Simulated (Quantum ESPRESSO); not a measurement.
## Strain and the band edges of MgO (Periclase)

What does a small strain do to the gap and valleys of MgO (Periclase)?

Calculated with Quantum ESPRESSO 7.5; DFT PBEsol, scalar-relativistic, plane waves, PseudoDojo norm-conserving pseudopotentials.

**What experiment says.**

“Electronic structure of alkaline earth and post-transition metal oxides” (2009, arxiv:0908.1581) quotes from earlier work for MgO, rocksalt (bulk crystal): band gap (literature experimental gap) 7.83 eV [Literature value based on experiment; other listed experimental values range from 7.7 to …].

The database entry behind the starting cell differs from later determinations by our own check (about 0.1 % long), so it need not match the best structure at ambient conditions.

## 1. The starting structure

The structure is cubic, space group Fm-3m (No. 225). The conventional cell has a = 4.217 Å, b = 4.217 Å, c = 4.217 Å, α = 90.00°, β = 90.00°, γ = 90.00°. Nearest to Mg lie 6 O at 2.11 Å. O has 6 Mg at 2.11 Å nearest. Farther neighbours and most contacts between anions are not listed.

## 2. Ground state

The self-consistent density of the unstrained cell, on which its band runs build.

scf.in

```
&CONTROL
  calculation = 'scf'
  prefix      = 'x'
  outdir      = './tmp'
  pseudo_dir  = './pseudo'
  tprnfor     = .true.
  tstress     = .true.
/
&SYSTEM
  ibrav       = 0
  nat         = 2
  ntyp        = 2
  ecutwfc     = 84.0
  occupations = 'fixed'
  nbnd        = 10
/
&ELECTRONS
  conv_thr         = 1.0d-12
  mixing_beta      = 0.7
  electron_maxstep = 100
/
ATOMIC_SPECIES
 Mg     24.3050  Mg.upf
 O      15.9990  O.upf
CELL_PARAMETERS angstrom
     0.000000000    2.108500000    2.108500000
     2.108500000    0.000000000    2.108500000
     2.108500000    2.108500000    0.000000000
ATOMIC_POSITIONS crystal
 Mg     0.000000000   0.000000000   0.000000000
 O      0.500000000   0.500000000   0.500000000
K_POINTS automatic
 10 10 10 0 0 0
```

Launch:

```sh
OMP_NUM_THREADS=1 mpirun -n 8 pw.x -nk 8 -in scf.in > scf.out
```

What it wrote:

```text
Program PWSCF v.7.5

     This program is part of the open-source Quantum ESPRESSO suite
     for quantum simulation of materials; please cite
         "P. Giannozzi et al., J. Phys.:Condens. Matter 21 395502 (2009);
         "P. Giannozzi et al., J. Phys.:Condens. Matter 29 465901 (2017);
         "P. Giannozzi et al., J. Chem. Phys. 152 154105 (2020);
     in publications or presentations arising from this work. More details at

     Message from routine setup:
[...]
Total force =     0.000000     Total SCF correction =     0.000000

     Computing stress (Cartesian axis) and pressure

          total   stress  (Ry/bohr**3)                   (kbar)     P=       -3.91
  -0.00002661   0.00000000  -0.00000000           -3.91        0.00       -0.00
   0.00000000  -0.00002661   0.00000000            0.00       -3.91        0.00
  -0.00000000   0.00000000  -0.00002661           -0.00        0.00       -3.91

     Writing all to output data dir ./tmp/x.save/ :
     XML data file, charge density, pseudopotentials, collected wavefunctions

   JOB DONE.
[key lines of the parts left out:]
!    total energy              =    -151.82418801 Ry
convergence has been achieved in  12 iterations
```

The job ended after 2.6 s (8 MPI ranks of Arm Neoverse V2, shared host; peak memory 0.08 GiB).

This step gave:

```yaml
free_energy: -2065.6733 eV
energy_per_atom: -1032.8367 eV
volume_per_atom: 9.374 Å³
pressure: -0.391 GPa
gap_on_the_ground_state_mesh: 4.631 eV
```

At this level the gap is 4.63 eV on the k-mesh of the self-consistent run, which can miss the band edges.

## 3. Effective masses

The curvature is taken from levels at small steps around each extremum, in 13 directions and at two step lengths.

bands.in

```
&CONTROL
  verbosity = 'high'
  calculation = 'bands'
  prefix      = 'x'
  outdir      = './tmp'
  pseudo_dir  = './pseudo'
/
&SYSTEM
  nbnd = 16
  ibrav       = 0
  nat         = 2
  ntyp        = 2
  ecutwfc     = 84.0
  occupations = 'fixed'
/
&ELECTRONS
  diago_full_acc = .true.
  diago_thr_init = 1.0d-9
  conv_thr         = 1.0d-12
  mixing_beta      = 0.7
  electron_maxstep = 100
/
ATOMIC_SPECIES
 Mg     24.3050  Mg.upf
 O      15.9990  O.upf
CELL_PARAMETERS angstrom
     0.000000000    2.108500000    2.108500000
     2.108500000    0.000000000    2.108500000
     2.108500000    2.108500000    0.000000000
ATOMIC_POSITIONS crystal
 Mg     0.000000000   0.000000000   0.000000000
 O      0.500000000   0.500000000   0.500000000
K_POINTS crystal
 106
   0.000000000  0.000000000  0.000000000 1
   0.000000000  0.002684626  0.002684626 1
   0.002684626  0.000000000  0.002684626 1
   0.002684626  0.002684626  0.000000000 1
   0.001898317  0.001898317  0.003796634 1
  -0.001898317  0.001898317  0.000000000 1
   0.001898317  0.003796634  0.001898317 1
  -0.001898317  0.000000000  0.001898317 1
      [... 98 more points cut here ...]
```

Launch:

```sh
OMP_NUM_THREADS=1 mpirun -n 8 pw.x -nk 8 -in bands.in > bands.out
```

What it wrote:

```text
[banner, memory and clock lines left out]
Program PWSCF v.7.5

     Atomic positions and unit cell read from directory:
     ./tmp/x.save/

     Message from routine setup:
     using ibrav=0 with symmetry is DISCOURAGED, use correct ibrav instead

     G-vector sticks info

     bravais-lattice index     =            0
     lattice parameter (alat)  =       5.6349  a.u.
     unit-cell volume          =     126.5166 (a.u.)^3
     number of atoms/cell      =            2
     number of atomic types    =            2
     number of electrons       =        16.00
[...]
k = 0.0038-0.0000 0.0000 (  1639 PWs)   bands (ev):

   -64.0520 -30.9944 -30.9944 -30.9944  -9.2246   7.8924   7.8929   7.8929
[...]
k =-0.0000 0.0038 0.0000 (  1639 PWs)   bands (ev):

[...]
k = 0.0000-0.0000 0.0038 (  1639 PWs)   bands (ev):

[...]
[... levels at further points cut ...]
          k = 0.0082-0.0082-0.0082 (  1639 PWs)   bands (ev):

   -64.0520 -30.9945 -30.9944 -30.9944  -9.2232   7.8827   7.8921   7.8921
    12.5336  23.6312  23.6622  23.6622  27.3889  29.4450  29.4450  31.9980

     XML data file, pseudopotentials, collected wavefunctions
```

Run time: 3.2 s. Hardware: 8 MPI ranks; peak memory 0.09 GiB.

Numbers from this step:

| Item | Value |
| --- | --- |
| gap | 4.631 eV |
| least direct gap at the extrema | 4.631 eV |

Principal masses from central differences at 0.008 and 0.03 1/Å; none where several bands meet, where no mass tensor could be fitted or where the gap at the point is too small for a parabola; 0.04 and 0.08 1/Å away from Γ, extrapolated to zero step, since the plane-wave count jumps with k. Band extrema:

```tsv
band	point	k1	k2	k3	valleys in the zone	degeneracy	E - E_VBM (eV)	direct gap there (eV)	m1 (m_e)	m2 (m_e)	m3 (m_e)	DOS mass of one valley (m_e)	conductivity mass (m_e)	non-parabolicity (1/eV)
conduction	Γ	0	0	0	1	1	4.631	4.631	0.343	0.343	0.343	0.343	0.343	-
valence	Γ	0	0	0	1	3	0	4.631	-	-	-	-	-	-
```

The refined gap is 4.631 eV, within a few meV of the value on the ground-state mesh. The valence top is threefold here, which spin–orbit coupling would split.

## 4. Ground state of the strained cell: uniform, +1 %

Uniform scaling of the cell gives the volume potentials and the stiffness against it.

The cell differs from the one that the last finished run ended in (a 2.982 → 3.012 Å, b 2.982 → 3.012 Å, c 2.982 → 3.012 Å).

scf.in, as its differences from that of step 2:

```diff
@@ -17,3 +17,3 @@
 &ELECTRONS
-  conv_thr         = 1.0d-12
+  conv_thr         = 1.0d-10
   mixing_beta      = 0.7
@@ -25,5 +25,5 @@
 CELL_PARAMETERS angstrom
-     0.000000000    2.108500000    2.108500000
-     2.108500000    0.000000000    2.108500000
-     2.108500000    2.108500000    0.000000000
+     0.000000000    2.129585000    2.129585000
+     2.129585000    0.000000000    2.129585000
+     2.129585000    2.129585000    0.000000000
 ATOMIC_POSITIONS crystal
@@ -32,2 +32,2 @@
 K_POINTS automatic
- 10 10 10 0 0 0
+ 8 8 8 0 0 0
```

Launch:

```sh
OMP_NUM_THREADS=1 mpirun -n 8 pw.x -nk 8 -in scf.in > scf.out
```

What it wrote:

```text
[banner, memory and clock lines left out]
Program PWSCF v.7.5

     Message from routine setup:
     using ibrav=0 with symmetry is DISCOURAGED, use correct ibrav instead

     G-vector sticks info

     bravais-lattice index     =            0
     lattice parameter (alat)  =       5.6913  a.u.
     unit-cell volume          =     130.3501 (a.u.)^3
     number of atoms/cell      =            2
     number of atomic types    =            2
     number of electrons       =        16.00
[...]
atom    2 type  2   force =     0.00000000    0.00000000   -0.00000000

     Total force =     0.000000     Total SCF correction =     0.000000

     Computing stress (Cartesian axis) and pressure

          total   stress  (Ry/bohr**3)                   (kbar)     P=      -47.69
  -0.00032422   0.00000000   0.00000000          -47.69        0.00        0.00
   0.00000000  -0.00032422  -0.00000000            0.00      -47.69       -0.00
   0.00000000  -0.00000000  -0.00032422            0.00       -0.00      -47.69

     XML data file, charge density, pseudopotentials, collected wavefunctions
[key lines of the parts left out:]
!    total energy              =    -151.82351724 Ry
convergence has been achieved in   9 iterations
```

It took 1.8 s on 8 MPI ranks; peak memory 0.36 GiB.

The run ends at a pressure of -4.77 GPa.

## 5. Strained cell: uniform, +1 %

The levels at the band extrema in this cell.

bands.in

```
&CONTROL
  verbosity = 'high'
  calculation = 'bands'
  prefix      = 'x'
  outdir      = './tmp'
  pseudo_dir  = './pseudo'
/
&SYSTEM
  nbnd = 16
  ibrav       = 0
  nat         = 2
  ntyp        = 2
  ecutwfc     = 84.0
  occupations = 'fixed'
/
&ELECTRONS
  diago_full_acc = .true.
  diago_thr_init = 1.0d-9
  conv_thr         = 1.0d-10
  mixing_beta      = 0.7
  electron_maxstep = 100
/
ATOMIC_SPECIES
 Mg     24.3050  Mg.upf
 O      15.9990  O.upf
CELL_PARAMETERS angstrom
     0.000000000    2.129585000    2.129585000
     2.129585000    0.000000000    2.129585000
     2.129585000    2.129585000    0.000000000
ATOMIC_POSITIONS crystal
 Mg     0.000000000   0.000000000   0.000000000
 O      0.500000000   0.500000000   0.500000000
K_POINTS crystal
 2
   0.000000000  0.000000000  0.000000000 1
   0.000000000  0.000000000  0.000000000 1
```

Launch:

```sh
OMP_NUM_THREADS=1 mpirun -n 8 pw.x -nk 8 -in bands.in > bands.out
```

What it wrote:

```text
[banner, memory and clock lines left out]
Program PWSCF v.7.5

     Atomic positions and unit cell read from directory:
     ./tmp/x.save/

     Message from routine setup:
     using ibrav=0 with symmetry is DISCOURAGED, use correct ibrav instead

     Message from routine divide_et_impera:
     suboptimal parallelization: some nodes have no k-points

     G-vector sticks info

     bravais-lattice index     =            0
     lattice parameter (alat)  =       5.6913  a.u.
     unit-cell volume          =     130.3501 (a.u.)^3
     number of atoms/cell      =            2
[...]
Band Structure Calculation
     Davidson diagonalization with overlap

     Computing kpt #:     1  of     1 on this pool

     ethr =  1.00E-09,  avg # of iterations = 19.0

     End of band structure calculation

          k = 0.0000 0.0000 0.0000 (  1687 PWs)   bands (ev):

   -64.5163 -31.4567 -31.4567 -31.4567  -9.4372   7.5331   7.5331   7.5331
    11.8809  23.1260  23.1260  23.1260  26.7496  28.8145  28.8145  31.0635

          k = 0.0000 0.0000 0.0000 (  1687 PWs)   bands (ev):

   -64.5163 -31.4567 -31.4567 -31.4567  -9.4372   7.5331   7.5331   7.5331
    11.8809  23.1260  23.1260  23.1260  26.7496  28.8145  28.8145  31.0635

     XML data file, pseudopotentials, collected wavefunctions
```

Run time: 0.89 s. Hardware: 8 MPI ranks; peak memory 0.36 GiB; 6.3 s of CPU time.

From the highest filled level of the list; bands 1 to 8 are filled. Levels at the listed points:

```tsv
k1	k2	k3	band 6 (eV)	band 7 (eV)	band 8 (eV)	band 9 (eV)	band 10 (eV)	band 11 (eV)
0	0	0	0	0	0	4.348	15.59	15.59
0	0	0	0	0	0	4.348	15.59	15.59
```

## 6. Ground state of the strained cell: uniform, -1 %

The same strain reversed: the difference of the two runs gives the linear term.

The cell differs from the one that the last finished run ended in (a 3.012 → 2.952 Å, b 3.012 → 2.952 Å, c 3.012 → 2.952 Å).

scf.in, as its differences from that of step 4:

```diff
@@ -25,5 +25,5 @@
 CELL_PARAMETERS angstrom
-     0.000000000    2.129585000    2.129585000
-     2.129585000    0.000000000    2.129585000
-     2.129585000    2.129585000    0.000000000
+     0.000000000    2.087415000    2.087415000
+     2.087415000    0.000000000    2.087415000
+     2.087415000    2.087415000    0.000000000
 ATOMIC_POSITIONS crystal
```

Launch:

```sh
OMP_NUM_THREADS=1 mpirun -n 8 pw.x -nk 8 -in scf.in > scf.out
```

What it wrote:

```text
[banner, memory and clock lines left out]
Program PWSCF v.7.5

     Message from routine setup:
     using ibrav=0 with symmetry is DISCOURAGED, use correct ibrav instead

     G-vector sticks info

     bravais-lattice index     =            0
     lattice parameter (alat)  =       5.5786  a.u.
     unit-cell volume          =     122.7589 (a.u.)^3
     number of atoms/cell      =            2
     number of atomic types    =            2
     number of electrons       =        16.00
[...]
atom    2 type  2   force =     0.00000000    0.00000000   -0.00000000

     Total force =     0.000000     Total SCF correction =     0.000000

     Computing stress (Cartesian axis) and pressure

          total   stress  (Ry/bohr**3)                   (kbar)     P=       46.12
   0.00031351   0.00000000   0.00000000           46.12        0.00        0.00
   0.00000000   0.00031351   0.00000000            0.00       46.12        0.00
   0.00000000   0.00000000   0.00031351            0.00        0.00       46.12

     XML data file, charge density, pseudopotentials, collected wavefunctions
[key lines of the parts left out:]
!    total energy              =    -151.82364626 Ry
convergence has been achieved in   9 iterations
```

It took 1.8 s on 8 MPI ranks; peak memory 0.36 GiB; 14 s of CPU time.

The run ends at a pressure of 4.61 GPa.

## 7. Strained cell: uniform, -1 %

bands.in, as its differences from that of step 5:

```diff
@@ -26,5 +26,5 @@
 CELL_PARAMETERS angstrom
-     0.000000000    2.129585000    2.129585000
-     2.129585000    0.000000000    2.129585000
-     2.129585000    2.129585000    0.000000000
+     0.000000000    2.087415000    2.087415000
+     2.087415000    0.000000000    2.087415000
+     2.087415000    2.087415000    0.000000000
 ATOMIC_POSITIONS crystal
```

Launch:

```sh
OMP_NUM_THREADS=1 mpirun -n 8 pw.x -nk 8 -in bands.in > bands.out
```

What it wrote:

```text
[banner, memory and clock lines left out]
Program PWSCF v.7.5

     Atomic positions and unit cell read from directory:
     ./tmp/x.save/

     Message from routine setup:
     using ibrav=0 with symmetry is DISCOURAGED, use correct ibrav instead

     Message from routine divide_et_impera:
     suboptimal parallelization: some nodes have no k-points

     G-vector sticks info

     bravais-lattice index     =            0
     lattice parameter (alat)  =       5.5786  a.u.
     unit-cell volume          =     122.7589 (a.u.)^3
     number of atoms/cell      =            2
[...]
Band Structure Calculation
     Davidson diagonalization with overlap

     Computing kpt #:     1  of     1 on this pool

     ethr =  1.00E-09,  avg # of iterations = 19.0

     End of band structure calculation

          k = 0.0000 0.0000 0.0000 (  1639 PWs)   bands (ev):

   -63.5749 -30.5190 -30.5190 -30.5190  -9.0040   8.2681   8.2681   8.2681
    13.1957  24.2081  24.2081  24.2081  27.9783  30.1300  30.1300  32.9679

          k = 0.0000 0.0000 0.0000 (  1639 PWs)   bands (ev):

   -63.5749 -30.5190 -30.5190 -30.5190  -9.0040   8.2681   8.2681   8.2681
    13.1957  24.2081  24.2081  24.2081  27.9783  30.1300  30.1300  32.9679

     XML data file, pseudopotentials, collected wavefunctions
```

Elapsed: 0.89 s, on 8 MPI ranks; peak memory 0.36 GiB.

From the highest filled level of the list; bands 1 to 8 are filled. Levels at the listed points:

```tsv
k1	k2	k3	band 6 (eV)	band 7 (eV)	band 8 (eV)	band 9 (eV)	band 10 (eV)	band 11 (eV)
0	0	0	0	0	0	4.928	15.94	15.94
0	0	0	0	0	0	4.928	15.94	15.94
```

## 8. Ground state of the strained cell: along z, +1 %

A stretch along z lowers the symmetry: it can split degenerate edges and shift valleys on the z axis against those on x and y.

The cell differs from the one that the last finished run ended in (a 2.952 → 2.997 Å, b 2.952 → 2.997 Å, c 2.952 → 2.982 Å, γ 60.0 → 59.7°).

scf.in, as its differences from that of step 6:

```diff
@@ -25,5 +25,5 @@
 CELL_PARAMETERS angstrom
-     0.000000000    2.087415000    2.087415000
-     2.087415000    0.000000000    2.087415000
-     2.087415000    2.087415000    0.000000000
+     0.000000000    2.108500000    2.129585000
+     2.108500000    0.000000000    2.129585000
+     2.108500000    2.108500000    0.000000000
 ATOMIC_POSITIONS crystal
```

Launch:

```sh
OMP_NUM_THREADS=1 mpirun -n 8 pw.x -nk 8 -in scf.in > scf.out
```

What it wrote:

```text
[banner, memory and clock lines left out]
Program PWSCF v.7.5

     Message from routine setup:
     using ibrav=0 with symmetry is DISCOURAGED, use correct ibrav instead

     G-vector sticks info

     bravais-lattice index     =            0
     lattice parameter (alat)  =       5.6632  a.u.
     unit-cell volume          =     127.7817 (a.u.)^3
     number of atoms/cell      =            2
     number of atomic types    =            2
     number of electrons       =        16.00
[...]
atom    2 type  2   force =     0.00000000    0.00000000   -0.00000000

     Total force =     0.000000     Total SCF correction =     0.000000

     Computing stress (Cartesian axis) and pressure

          total   stress  (Ry/bohr**3)                   (kbar)     P=      -18.82
  -0.00008608   0.00000000  -0.00000000          -12.66        0.00       -0.00
   0.00000000  -0.00008608   0.00000000            0.00      -12.66        0.00
   0.00000000   0.00000000  -0.00021155            0.00        0.00      -31.12

     XML data file, charge density, pseudopotentials, collected wavefunctions
[key lines of the parts left out:]
!    total energy              =    -151.82403920 Ry
convergence has been achieved in   9 iterations
```

The job ended after 2.6 s (8 MPI ranks; peak memory 0.36 GiB).

The run ends at a pressure of -1.88 GPa.

## 9. Strained cell: along z, +1 %

bands.in, as its differences from that of step 7:

```diff
@@ -26,5 +26,5 @@
 CELL_PARAMETERS angstrom
-     0.000000000    2.087415000    2.087415000
-     2.087415000    0.000000000    2.087415000
-     2.087415000    2.087415000    0.000000000
+     0.000000000    2.108500000    2.129585000
+     2.108500000    0.000000000    2.129585000
+     2.108500000    2.108500000    0.000000000
 ATOMIC_POSITIONS crystal
```

Launch:

```sh
OMP_NUM_THREADS=1 mpirun -n 8 pw.x -nk 8 -in bands.in > bands.out
```

What it wrote:

```text
[banner, memory and clock lines left out]
Program PWSCF v.7.5

     Atomic positions and unit cell read from directory:
     ./tmp/x.save/

     Message from routine setup:
     using ibrav=0 with symmetry is DISCOURAGED, use correct ibrav instead

     Message from routine divide_et_impera:
     suboptimal parallelization: some nodes have no k-points

     G-vector sticks info

     bravais-lattice index     =            0
     lattice parameter (alat)  =       5.6632  a.u.
     unit-cell volume          =     127.7817 (a.u.)^3
     number of atoms/cell      =            2
[...]
Band Structure Calculation
     Davidson diagonalization with overlap

     Computing kpt #:     1  of     1 on this pool

     ethr =  1.00E-09,  avg # of iterations = 21.0

     End of band structure calculation

          k = 0.0000 0.0000 0.0000 (  1655 PWs)   bands (ev):

   -64.2073 -31.1531 -31.1470 -31.1470  -9.2965   7.7644   7.7644   7.7858
    12.3061  23.4119  23.5156  23.5156  27.1528  29.0822  29.4097  31.4442

          k = 0.0000 0.0000 0.0000 (  1655 PWs)   bands (ev):

   -64.2073 -31.1531 -31.1470 -31.1470  -9.2965   7.7644   7.7644   7.7858
    12.3061  23.4119  23.5156  23.5156  27.1528  29.0822  29.4097  31.4442

     XML data file, pseudopotentials, collected wavefunctions
```

Run time: 0.93 s. Hardware: 8 MPI ranks; peak memory 0.36 GiB; 6.7 s of CPU time.

From the highest filled level of the list; bands 1 to 8 are filled. Levels at the listed points:

```tsv
k1	k2	k3	band 6 (eV)	band 7 (eV)	band 8 (eV)	band 9 (eV)	band 10 (eV)	band 11 (eV)
0	0	0	-0.0215	-0.0215	0	4.52	15.63	15.73
0	0	0	-0.0215	-0.0215	0	4.52	15.63	15.73
```

[end of part 1 of 2]

[Launcher and loader lines and one remark on files are left out of these logs.]

[Logs are printed without paths, hosts, clocks, repeated set-up lines and the standing remarks that a program may print on its own settings, such as how far it seeks lower states.]

[Hosts, paths, dates, database ids (printed as entryN), source tags and the programs' standing remarks are cut or masked in the printed files.]
